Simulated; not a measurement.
# AlPt (Pm-3m): a soft mode frozen in, part 2 of 3

Wanted: the energy along a soft mode of AlPt (Pm-3m) and the structure at the end.

DFT PBEsol, scalar-relativistic, plane waves, PAW; PAW set soft_1.

So far, highest frequency on the path or at a solved wavevector (cm⁻¹): step 2 (phonons on a q mesh) 352. Also lowest frequency on the path (cm⁻¹): step 2 -30.1.

**5. Energy along the mode, all amplitudes (two of the runs are shown above)**

An imaginary frequency means negative curvature, so the energy should fall and then rise again as anharmonic terms take over.

This step gave:

```yaml
depth_at_the_lowest_point_sampled: 0.29 meV/atom
largest_atomic_shift_at_that_point: 0.14 Å
```

Energy from the parent against largest atomic shift:

| largest atomic shift (Å) | energy from the parent (meV/atom) |
| --- | --- |
| 0.000 | 0 |
| 0.040 | -0.06 |
| 0.080 | -0.191 |
| 0.140 | -0.29 |
| 0.220 | 0.489 |
| 0.320 | 5.62 |

Displacement at unit largest shift by atom:

| atom | x (Å) | y (Å) | z (Å) | size |
| --- | --- | --- | --- | --- |
| Al1 | 0.000 | 0.000 | 0.000 | 0.000 |
| Al2 | 0.000 | -0.586 | 0.586 | 0.829 |
| Al3 | 0.000 | 0.000 | 0.000 | 0.000 |
| Al4 | 0.000 | 0.586 | -0.586 | 0.829 |
| Pt5 | 0.000 | 0.000 | 0.000 | 0.000 |
| Pt6 | 0.000 | -0.707 | 0.707 | 1.000 |
| Pt7 | 0.000 | 0.000 | 0.000 | 0.000 |
| Pt8 | 0.000 | 0.707 | -0.707 | 1.000 |

The lowest of the steps tried is at 0.14 Å, 0.29 meV/atom below the parent; the bottom of the well need not coincide with a step.

**6. Relaxing from the distorted cell**

Starting from the lowest point found, all atoms and the cell are let go, so that strain and other modes of the same symmetry can join in.

File input.yaml:

```yaml
crystal:
  lattice:
    - [3.0602009801, 0.0, 0.0]
    - [0.0, 3.0602009801, -3.0602009801]
    - [0.0, 6.1204019603, 6.1204019603]
  atoms:
    - { symbol: Al, position: [0.0, 0.5, 0.25] }
    - { symbol: Al, position: [0.0, -0.0268135454, 0.5] }
    - { symbol: Al, position: [0.0, 0.5, 0.75] }
    - { symbol: Al, position: [0.0, 0.0268135454, 0.0] }
    - { symbol: Pt, position: [0.5, 0.0, 0.25] }
    - { symbol: Pt, position: [0.5, 0.467650834, 0.5] }
    - { symbol: Pt, position: [0.5, 0.0, 0.75] }
    - { symbol: Pt, position: [0.5, 0.532349166, 0.0] }
kpoints:
  mp_grid: { grid: [12, 8, 4] }
hamiltonian:
  xc: pbesol
  pseudopotentials: { kind: paw, paw: { folder: soft_1 }, xc_functional: pbe }
scf:
  occupations: { method: methfessel_paxton, width: 0.2 }
output:
  forces: true
  stress: true
  eigenvalues: true
relax:
  adjacent_minimum: "off"
  f_tol: 0.002
  max_steps: 120
  cell: { stress_tol: 0.03 }
```

Launch:

```console
$ dft run input.yaml --threads 4 --pin off --max-ram 10240MiB --backend cpu --events-out ev --progress --plain --runs-dir out
```

Numbers of over 12 decimals in the logs are rounded to 6 here.

The program printed:

```text
[...]
Crystal: 8 atoms, lattice volume = 114.633 Å³
Basis set: ecut = 420 eV, 2253 PW (Γ), exchange–correlation on 48×60×120 points (8 copies of the dense FFT grid, shifted against one another)
Bands: 51, of which v1, the nominal top of the filled ones, is band 42 counted from 1 (41 counted from 0)
Symmetry: 8 space group operations
[...]
k-points: 105 of 384
[...]
SCF iter   1: F=—  HF=-51650.435296 eV  |F-HF|=—  |Δ(HF+E_count)|=         —  Δρ=9.51e-2  dr2=1.25e1  ethr=3.10e-3  ⟨swp⟩=7.9  Hψ=20783  notcnv=0
[...]
SCF iter   7: F=-51647.217446 eV  HF=-51647.217446 eV  |F-HF|=6.03e-8  |Δ(HF+E_count)|=   5.00e-7  S|Δr|=    0.00e0  Δρ=7.85e-6  dr2=9.05e-8  ethr=1.19e-10  ⟨swp⟩=10.8  Hψ=22898  notcnv=0
SCF 1 converged in 7 iterations: F = -51647.217446 eV  dr2 = 9.05e-8
[...]
relax step   1: F+E_penalty+E_count = -51647.21744636 eV  Δ(F+E_penalty+E_count) = +0.000e0 eV  max|allowed force component| = 3.134e-3 eV/Å  Δτ_max = 0.0000 Å  P = -0.035 GPa  Ω = 114.633 Å³  (7 SCF iters, dr2 threshold 1.00e-7 eV, accepted)
Crystal: 8 atoms, lattice volume = 114.590 Å³
Basis set: ecut = 420 eV, 2229 PW (Γ), exchange–correlation on 48×60×120 points (8 copies of the dense FFT grid, shifted against one another)
[...]
iter 1 solved again at ethr=7.56e-7 eV; its pass at ethr=3.10e-3 eV (dr2=6.35e-4 eV) is discarded
[...]
SCF iter   4: F=-51647.219833 eV  HF=-51647.219834 eV  |F-HF|=1.74e-7  |Δ(HF+E_count)|=   1.70e-7  S|Δr|=    0.00e0  Δρ=1.53e-5  dr2=2.97e-7  ethr=5.83e-10  ⟨swp⟩=5.8  Hψ=21040  notcnv=0
SCF 2 converged in 4 iterations: F = -51647.219833 eV  dr2 = 2.97e-7
relax step   2: F+E_penalty+E_count = -51647.21983340 eV  Δ(F+E_penalty+E_count) = -2.387e-3 eV  max|allowed force component| = 6.043e-3 eV/Å  Δτ_max = 0.0034 Å  P = +0.020 GPa  Ω = 114.590 Å³  energy of the carried Pulay correction = +1.251e-5 eV  (4 SCF iters, dr2 threshold 4.90e-7 eV, accepted)
Crystal: 8 atoms, lattice volume = 114.598 Å³
Basis set: ecut = 420 eV, 2213 PW (Γ), exchange–correlation on 48×60×120 points (8 copies of the dense FFT grid, shifted against one another)
[...]
SCF iter   4: F=-51647.222114 eV  HF=-51647.222114 eV  |F-HF|=1.06e-7  |Δ(HF+E_count)|=   1.39e-7  S|Δr|=    0.00e0  Δρ=1.09e-5  dr2=1.61e-7  ethr=5.46e-10  ⟨swp⟩=5.9  Hψ=20916  notcnv=0
SCF 3 converged in 4 iterations: F = -51647.222114 eV  dr2 = 1.61e-7
relax step   3: F+E_penalty+E_count = -51647.22211423 eV  Δ(F+E_penalty+E_count) = -2.281e-3 eV  max|allowed force component| = 8.653e-3 eV/Å  Δτ_max = 0.0042 Å  P = -0.006 GPa  Ω = 114.598 Å³  energy of the carried Pulay correction = +1.039e-5 eV  (4 SCF iters, dr2 threshold 4.58e-7 eV, accepted)
[... from here on, the SCF cycles and remarks between the steps are left out ...]
relax step   4: F+E_penalty+E_count = -51647.22525892 eV  Δ(F+E_penalty+E_count) = -3.145e-3 eV  max|allowed force component| = 2.155e-2 eV/Å  Δτ_max = 0.0532 Å  P = +0.291 GPa  Ω = 114.410 Å³  energy of the carried Pulay correction = +6.547e-5 eV  (5 SCF iters, dr2 threshold 2.77e-7 eV, accepted)
relax step   5: F+E_penalty+E_count = -51647.22692742 eV  Δ(F+E_penalty+E_count) = -1.668e-3 eV  max|allowed force component| = 2.481e-2 eV/Å  Δτ_max = 0.0811 Å  P = -0.266 GPa  Ω = 114.667 Å³  energy of the carried Pulay correction = -1.005e-5 eV  (6 SCF iters, dr2 threshold 3.45e-7 eV, accepted)
relax step   6: F+E_penalty+E_count = -51647.22755789 eV  Δ(F+E_penalty+E_count) = -6.305e-4 eV  max|allowed force component| = 1.055e-2 eV/Å  Δτ_max = 0.0427 Å  P = -0.085 GPa  Ω = 114.594 Å³  energy of the carried Pulay correction = +1.137e-5 eV  (5 SCF iters, dr2 threshold 5.44e-7 eV, accepted)
relax step   7: F+E_penalty+E_count = -51647.22850708 eV  Δ(F+E_penalty+E_count) = -9.492e-4 eV  max|allowed force component| = 3.300e-3 eV/Å  Δτ_max = 0.0231 Å  P = +0.091 GPa  Ω = 114.463 Å³  energy of the carried Pulay correction = +4.997e-5 eV  (6 SCF iters, dr2 threshold 4.93e-8 eV, accepted)
relax step   8: F+E_penalty+E_count = -51647.22854825 eV  Δ(F+E_penalty+E_count) = -4.117e-5 eV  max|allowed force component| = 5.821e-4 eV/Å  Δτ_max = 0.0049 Å  P = -0.015 GPa  Ω = 114.514 Å³  energy of the carried Pulay correction = +3.491e-5 eV  (5 SCF iters, dr2 threshold 4.77e-8 eV, accepted)
relax step   9: F+E_penalty+E_count = -51647.22862162 eV  Δ(F+E_penalty+E_count) = -7.337e-5 eV  max|allowed force component| = 4.633e-4 eV/Å  Δτ_max = 0.0000 Å  P = -0.013 GPa  Ω = 114.514 Å³  stress off target by 3.06e-2 GPa  SCF on the basis re-selected at this cell (its energy is not comparable with the rows above)  (5 SCF iters)
relax step  10: F+E_penalty+E_count = -51647.22864401 eV  Δ(F+E_penalty+E_count) = -2.239e-5 eV  max|allowed force component| = 9.692e-4 eV/Å  Δτ_max = 0.0017 Å  P = -0.001 GPa  Ω = 114.502 Å³  energy of the carried Pulay correction = +5.262e-6 eV  (6 SCF iters, dr2 threshold 2.34e-9 eV, accepted)
relax step  11: F+E_penalty+E_count = -51647.22868292 eV  Δ(F+E_penalty+E_count) = -3.891e-5 eV  max|allowed force component| = 1.028e-3 eV/Å  Δτ_max = 0.0029 Å  P = -0.002 GPa  Ω = 114.494 Å³  energy of the carried Pulay correction = +1.106e-5 eV  (7 SCF iters, accepted)
relax step  12: F+E_penalty+E_count = -51647.22905320 eV  Δ(F+E_penalty+E_count) = -3.703e-4 eV  max|allowed force component| = 3.071e-3 eV/Å  Δτ_max = 0.0066 Å  P = +0.005 GPa  Ω = 114.470 Å³  energy of the carried Pulay correction = +2.471e-5 eV  (7 SCF iters, accepted)
relax step  13: F+E_penalty+E_count = -51647.25607669 eV  Δ(F+E_penalty+E_count) = -2.702e-2 eV  max|allowed force component| = 1.355e-2 eV/Å  Δτ_max = 0.0463 Å  P = +0.316 GPa  Ω = 114.203 Å³  energy of the carried Pulay correction = +1.496e-4 eV  (7 SCF iters, dr2 threshold 4.69e-8 eV, accepted)
relax step  14: F+E_penalty+E_count = -51647.24770224 eV  Δ(F+E_penalty+E_count) = +8.374e-3 eV  max|allowed force component| = 9.213e-3 eV/Å  Δτ_max = 0.0077 Å  P = -0.076 GPa  Ω = 114.389 Å³  energy of the carried Pulay correction = +7.901e-5 eV  (5 SCF iters, dr2 threshold 5.75e-7 eV, rejected (line search))
relax step  15: F+E_penalty+E_count = -51647.25704849 eV  Δ(F+E_penalty+E_count) = -9.718e-4 eV  max|allowed force component| = 6.032e-3 eV/Å  Δτ_max = 0.0212 Å  P = -0.254 GPa  Ω = 114.482 Å³  energy of the carried Pulay correction = +6.664e-5 eV  (8 SCF iters, accepted)
relax step  16: F+E_penalty+E_count = -51647.25718167 eV  Δ(F+E_penalty+E_count) = -1.332e-4 eV  max|allowed force component| = 4.177e-3 eV/Å  Δτ_max = 0.0102 Å  P = +0.118 GPa  Ω = 114.256 Å³  energy of the carried Pulay correction = +1.343e-4 eV  (5 SCF iters, dr2 threshold 2.22e-7 eV, accepted)
relax step  17: F+E_penalty+E_count = -51647.25724417 eV  Δ(F+E_penalty+E_count) = -6.251e-5 eV  max|allowed force component| = 6.707e-4 eV/Å  Δτ_max = 0.0070 Å  P = +0.013 GPa  Ω = 114.325 Å³  energy of the carried Pulay correction = +1.133e-4 eV  (5 SCF iters, dr2 threshold 4.60e-8 eV, accepted)
relax step  18: F+E_penalty+E_count = -51647.25718481 eV  Δ(F+E_penalty+E_count) = +5.936e-5 eV  max|allowed force component| = 7.429e-4 eV/Å  Δτ_max = 0.0000 Å  P = +0.016 GPa  Ω = 114.325 Å³  stress off target by 3.46e-2 GPa  SCF on the basis re-selected at this cell (its energy is not comparable with the rows above)  (5 SCF iters)
relax step  19: F+E_penalty+E_count = -51647.25718829 eV  Δ(F+E_penalty+E_count) = -3.472e-6 eV  max|allowed force component| = 4.779e-4 eV/Å  Δτ_max = 0.0009 Å  P = +0.001 GPa  Ω = 114.333 Å³  energy of the carried Pulay correction = -1.801e-6 eV  (4 SCF iters, dr2 threshold 2.98e-9 eV, accepted)
[...]
SCF iter   1: F=—  HF=-51647.257200 eV  |F-HF|=—  |Δ(HF+E_count)|=         —  Δρ=2.37e-5  dr2=1.90e-8  ethr=1.56e-7  ⟨swp⟩=3.0  Hψ=33871  notcnv=0
eigensolver tolerance schedule: the retry pair's looser diagonalisation over-reported the residual by 6906.52 of it (diagonalisation noise at 0.53 of the residual, at the tolerance the schedule requests for it); recorded, not acted on — ethr = c·dr2/N_el stays at c = 1.0e-1
SCF iter   2: F=—  HF=-51647.257193 eV  |F-HF|=—  |Δ(HF+E_count)|=   6.84e-6  S|Δr|=    0.00e0  Δρ=1.20e-5  dr2=4.39e-9  ethr=2.26e-11  ⟨swp⟩=2.6  Hψ=10308  notcnv=0
[...]
SCF iter   5: F=-51647.257193 eV  HF=-51647.257193 eV  |F-HF|=1.46e-11  |Δ(HF+E_count)|=  2.18e-11  S|Δr|=    0.00e0  Δρ=4.46e-8  dr2=2.06e-12  ethr=1.00e-12  ⟨swp⟩=4.8  Hψ=19124  notcnv=0
SCF 20 converged in 5 iterations: F = -51647.257193 eV  dr2 = 2.06e-12
relax step  20: F+E_penalty+E_count = -51647.25719338 eV  Δ(F+E_penalty+E_count) = -5.090e-6 eV  max|allowed force component| = 4.707e-4 eV/Å  Δτ_max = 0.0000 Å  P = +0.001 GPa  Ω = 114.333 Å³  stress off target by 3.03e-3 GPa  SCF on the basis re-selected at this cell (its energy is not comparable with the rows above)  (5 SCF iters)
[...]
SCF converged after 5 iterations
[...]
Free energy (F): -51647.257193 eV
[...]
Internal energy: -51647.258228 eV  (E = F + TS)
E sigma→0 (E₀):  -51647.257452 eV
Entropy (-TS):   0.001035 eV (0.129 meV/atom)
Fermi energy:    17.627907 eV
[...]
--- Forces (eV/Å), atoms counted from 1 ---
  atom   1  Al     0.00000000     0.00000000     0.00000000
  atom   2  Al     0.00000000     0.00023489    -0.00023489
  atom   3  Al     0.00000000     0.00000000     0.00000000
  atom   4  Al    -0.00000000    -0.00023489     0.00023489
  atom   5  Pt     0.00000000     0.00000000    -0.00000000
  atom   6  Pt     0.00000000    -0.00047071     0.00047071
  atom   7  Pt     0.00000000     0.00000000     0.00000000
  atom   8  Pt     0.00000000     0.00047071    -0.00047071
  max |Σ_I F_I| component: 1.26e-29 eV/Å
--- Stress (GPa, compression-positive) ---
        0.002246      -0.000000      -0.000000
        0.000000       0.000641       0.002394
       -0.000000       0.002394       0.000641
  P = ⅓ Tr σ = 0.0012 GPa (0.012 kbar)
--- Band table (eV; the first three rows and the last of 105) ---
  k-point 0: bands = [... 38 lower, 15.1786, 15.2507, 15.3696, 16.5911, 17.1046, 18.0140, 18.8609, 19.1393, ... 5 higher]
  k-point 1: bands = [... 38 lower, 15.1761, 15.2273, 15.6357, 16.5775, 17.2660, 17.9585, 19.0605, 19.1646, ... 5 higher]
  k-point 2: bands = [... 38 lower, 15.1877, 15.1877, 16.1463, 16.1463, 17.7237, 17.7237, 19.2001, 19.2001, ... 5 higher]
  k-point 104: bands = [... 38 lower, 15.8111, 15.8111, 17.0508, 17.0508, 17.2429, 17.2429, 19.7240, 19.7240, ... 5 higher]
--- Relaxed structure (17 steps of the walk, 16 accepted, 3 SCFs on fresh bases) ---
  F+E_penalty+E_count = -51647.25719338 eV   max|allowed force component| = 4.707e-4 eV/Å   (the final SCF, on the basis selected at the relaxed cell)
  cell:  # Å, volume = 114.3335 Å³
    - [2.797080, 0, 0]
    - [0, 3.227532, -3.227532]
    - [0, 6.332394, 6.332394]
  atoms:
    - { symbol: Al, position: [0, 0.500000, 0.25] }
    - { symbol: Al, position: [0, -0.074818, 0.5] }
    - { symbol: Al, position: [0, 0.500000, 0.750000] }
    - { symbol: Al, position: [0, 0.074818, 3.469446951953614e-18] }
    - { symbol: Pt, position: [0.5, 0.0, 0.25] }
    - { symbol: Pt, position: [0.5, 0.423902, 0.500000] }
    - { symbol: Pt, position: [0.5, 0.0, 0.75] }
    - { symbol: Pt, position: [0.5, 0.576098, 0.0] }
```

Elapsed: 1.7 min, on 4 threads of Intel Xeon Platinum 8488C (Sapphire Rapids), shared host; peak memory 0.82 GiB; 6.8 min of CPU time.

The steps of the relaxation:

| step | energy less that of the first step (eV) | largest force component (eV/Å) | pressure (GPa) | volume (Å³) |
| --- | --- | --- | --- | --- |
| 1 | 0.0000 | 0.0031 | -0.04 | 114.63 |
| 2 | -0.0024 | 0.0060 | 0.02 | 114.59 |
| 3 | -0.0047 | 0.0087 | -0.01 | 114.60 |
| 4 | -0.0078 | 0.0216 | 0.29 | 114.41 |
| 5 | -0.0095 | 0.0248 | -0.27 | 114.67 |
| 6 | -0.0101 | 0.0105 | -0.09 | 114.59 |
| 7 | -0.0111 | 0.0033 | 0.09 | 114.46 |
| 8 | -0.0111 | 0.0006 | -0.01 | 114.51 |
| 9* | -0.0112 | 0.0005 | -0.01 | 114.51 |
| 10 | -0.0112 | 0.0010 | 0.00 | 114.50 |
| 11 | -0.0112 | 0.0010 | 0.00 | 114.49 |
| 12 | -0.0116 | 0.0031 | 0.01 | 114.47 |
| 13 | -0.0386 | 0.0135 | 0.32 | 114.20 |
| 14 | -0.0303 | 0.0092 | -0.08 | 114.39 |
| 15 | -0.0396 | 0.0060 | -0.25 | 114.48 |
| 16 | -0.0397 | 0.0042 | 0.12 | 114.26 |
| 17 | -0.0398 | 0.0007 | 0.01 | 114.33 |
| 18* | -0.0397 | 0.0007 | 0.02 | 114.33 |
| 19 | -0.0397 | 0.0005 | 0.00 | 114.33 |
| 20* | -0.0397 | 0.0005 | 0.00 | 114.33 |

Relaxation steps marked * repeat the geometry before them on a plane-wave basis chosen anew for their cell, so energy and pressure can jump there. Relaxation step 14 was tried and not accepted.

The run keeps the 8 symmetry operations that it works with, so distortions that break them were not tested.

| cell as run | before | after | change |
| --- | --- | --- | --- |
| a (Å) | 3.060 | 2.797 | -8.6 % |
| b (Å) | 4.328 | 4.564 | +5.5 % |
| c (Å) | 8.656 | 8.955 | +3.5 % |
| volume (Å³/atom) | 14.33 | 14.29 | -0.3 % |

The atoms that moved most (Å, as changes of fractional coordinates times the final cell):

| atom | dx | dy | dz | length |
| --- | --- | --- | --- | --- |
| Al4 | 0.000 | 0.155 | -0.155 | 0.219 |
| Al2 | 0.000 | -0.155 | 0.155 | 0.219 |
| Pt8 | 0.000 | 0.141 | -0.141 | 0.200 |
| Pt6 | 0.000 | -0.141 | 0.141 | 0.200 |

This step gave:

| Item | Value |
| --- | --- |
| pressure | 0.001176 GPa |
| volume per atom | 14.29 Å³ |

The distorted start has space group Pmma; the relaxation ends in Pmma.

**7. The new phase in its own primitive cell**

The relaxed structure is symmetrised, reduced to its primitive cell and relaxed tightly, as its phonons need.

input.yaml, the sections that differ from step 6:

```yaml
crystal:
  lattice:
    - [8.9553576962, 0.0, 0.0]
    - [0.0, 2.7970796978, 0.0]
    - [0.0, 0.0, 4.5644198335]
  atoms:
    - { symbol: Al, position: [0.0, 0.0, 0.5] }
    - { symbol: Al, position: [0.25, 0.0, 0.925182334] }
    - { symbol: Al, position: [0.5, 0.0, 0.5] }
    - { symbol: Al, position: [0.75, 0.0, 0.074817666] }
    - { symbol: Pt, position: [0.0, 0.5, 0.0] }
    - { symbol: Pt, position: [0.25, 0.5, 0.4239024037] }
    - { symbol: Pt, position: [0.5, 0.5, 0.0] }
    - { symbol: Pt, position: [0.75, 0.5, 0.5760975963] }
kpoints:
  mp_grid: { grid: [4, 12, 8] }
relax:
  adjacent_minimum: "off"
  f_tol: 0.001
  max_steps: 60
  cell: { stress_tol: 0.01 }
# hamiltonian, scf, output: as in step 6
```

The program printed:

```text
[...]
Crystal: 8 atoms, lattice volume = 114.333 Å³
Basis set: ecut = 420 eV, 2227 PW (Γ), exchange–correlation on 120×40×64 points (8 copies of the dense FFT grid, shifted against one another)
Bands: 51, of which v1, the nominal top of the filled ones, is band 42 counted from 1 (41 counted from 0)
Symmetry: 8 space group operations
[...]
k-points: 105 of 384
[...]
- [0.0, 2.7970796978, 0.0]
    - [0.0, 0.0, 4.5644198335]
  atoms:
    - { symbol: Al, position: [0.0, 0.0, 0.5] }
    - { symbol: Al, position: [0.25, 0.0, 0.925182334] }
    - { symbol: Al, position: [0.5, 0.0, 0.5] }
    - { symbol: Al, position: [0.75, 0.0, 0.074817666] }
    - { symbol: Pt, position: [0.0, 0.5, 0.0] }
    - { symbol: Pt, position: [0.25, 0.5, 0.4239024037] }
    - { symbol: Pt, position: [0.5, 0.5, 0.0] }
    - { symbol: Pt, position: [0.75, 0.5, 0.5760975963] }
[key lines of the parts left out:]
SCF converged after 5 iterations
Free energy (F): -51647.257193 eV
Fermi energy:    17.627907 eV
P = ⅓ Tr σ = 0.0012 GPa (0.012 kbar)
```

It took 12 s on 4 threads; peak memory 0.8 GiB; 44 s of CPU time.

Little changed from the start: no atom moved by 0.005 Å and no cell edge by 0.1 %.

The largest force component left is 0.67 meV/Å and the pressure is 0.001 GPa, within the tolerances set. The cell now holds 14.29 Å³/atom.

[end of part 2 of 3]

[Logs are printed without paths, hosts, clocks, repeated set-up lines and the standing remarks that a program may print on its own settings, such as how far it seeks lower states.]

[Hosts, paths, dates, database ids (printed as entryN), source tags and the programs' standing remarks are cut or masked in the printed files.]
